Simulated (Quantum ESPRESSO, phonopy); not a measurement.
# SrO: optical frequency at Gamma without the LO-TO term against V/V0, fitted and tested on a withheld row

The database entry behind the starting cell differs from later determinations by our own check (about 0.5 % short), so it need not match the best structure at ambient conditions.

System: SrO, 1 Sr and 1 O in the cell, space group Fm-3m. Cell as run: a = 3.582, b = 3.582, c = 3.582 Å, angles 60.0, 60.0, 60.0°, 2 atoms. From the study “SrO (Fm-3m): phonons against volume”.

Method: DFT LDA, scalar-relativistic, plane waves, GBRV ultrasoft pseudopotentials (Quantum ESPRESSO 7.5). Settings shared by all rows: cutoff 45 Ry. The q-mesh is coarse, and the expansion can converge slowly with it.

Results; the value marked ? is withheld:

```tsv
V/V0	optical frequency at Gamma without the LO-TO term (cm⁻¹)
0.97	235.81
0.985	226.61
1	?
1.015	208.38
1.03	199.33
1.05	187.25
```

**Question.** What optical frequency at Gamma without the LO-TO term should the row at V/V0 = 1 hold? Fit a suitable law to the other rows.

**Law.** A mode with a constant Grüneisen parameter γ obeys ln ω = const − γ ln V, a straight line in u = ln(V/1.015). In symbols, ln ω = c0 + c1 u, with optical frequency at Gamma without the LO-TO term in cm⁻¹.

**Fit.** Least squares on 5 rows: the means are -0.0053556 for u and 5.3506 for ln ω; the sums about the means are Sxx = 0.0041777 and Sxy = -0.0120981. So c1 = Sxy/Sxx = -2.8959 and c0 = 5.3506 − c1 × (-0.0053556) = 5.3351.

```tsv
V/V0	u	ln ω	computed	fit	computed − fit
0.97	-0.045348	5.4630	235.81	236.612	-0.802
0.985	-0.030002	5.4232	226.61	226.327	0.283
1.015	0	5.3394	208.38	207.493	0.887
1.03	0.01467	5.2950	199.33	198.863	0.467
1.05	0.033902	5.2324	187.25	188.090	-0.840
```

The slope gives γ = −c1 = 2.9: the frequency falls as the cell expands.

**Prediction.** At V/V0 = 1, u = -0.014889, the fit gives ln ω = 5.3782, so the law predicts 216.636 cm⁻¹. The computed value is 217.43 cm⁻¹, 0.794 above the prediction (0.4 % of it). The row lies between fitted rows, so this is an interpolation.

Wall times in the study that this comes from, which may hold more runs than are used here (LDA, SrO, cutoff 45 Ry), on shared hosts:

| program | run | atoms | k-mesh | supercell | hardware | runs | wall time |
| --- | --- | --- | --- | --- | --- | --- | --- |
| Quantum ESPRESSO's pw.x | SCF | 2 | 6×6×6 | – | 8 MPI ranks of Arm Neoverse V1 | 1 | 1.8 s |
| Quantum ESPRESSO's pw.x | cell relaxation | 2 | 8×8×8 | – | 8 MPI ranks of Arm Neoverse V1 | 1 | 10 s |
| Quantum ESPRESSO's pw.x | SCF | 2 | 8×8×8 | – | 8 MPI ranks of Arm Neoverse V1 | 6 | 2.9 to 4 s each |
| Quantum ESPRESSO's ph.x | phonons by linear response | 2 | 8×8×8 | – | 8 MPI ranks of Arm Neoverse V1 | 6 | 28 to 30 s each |
| Quantum ESPRESSO's pw.x | SCF | 16 in the unit cell | 3×3×3 | 2×2×2 | 4 MPI ranks of Arm Neoverse V1 | 7 | 69 to 76 s each |

Each time is that of one step. Some steps read the files of earlier runs, which need not all be listed here.

[Logs are printed without paths, hosts, clocks, repeated set-up lines and the standing remarks that a program may print on its own settings, such as how far it seeks lower states.]

[Hosts, paths, dates, database ids (printed as entryN), source tags and the programs' standing remarks are cut or masked in the printed files.]

[A step with changed settings may run another functional than the one named; its input shows which.]
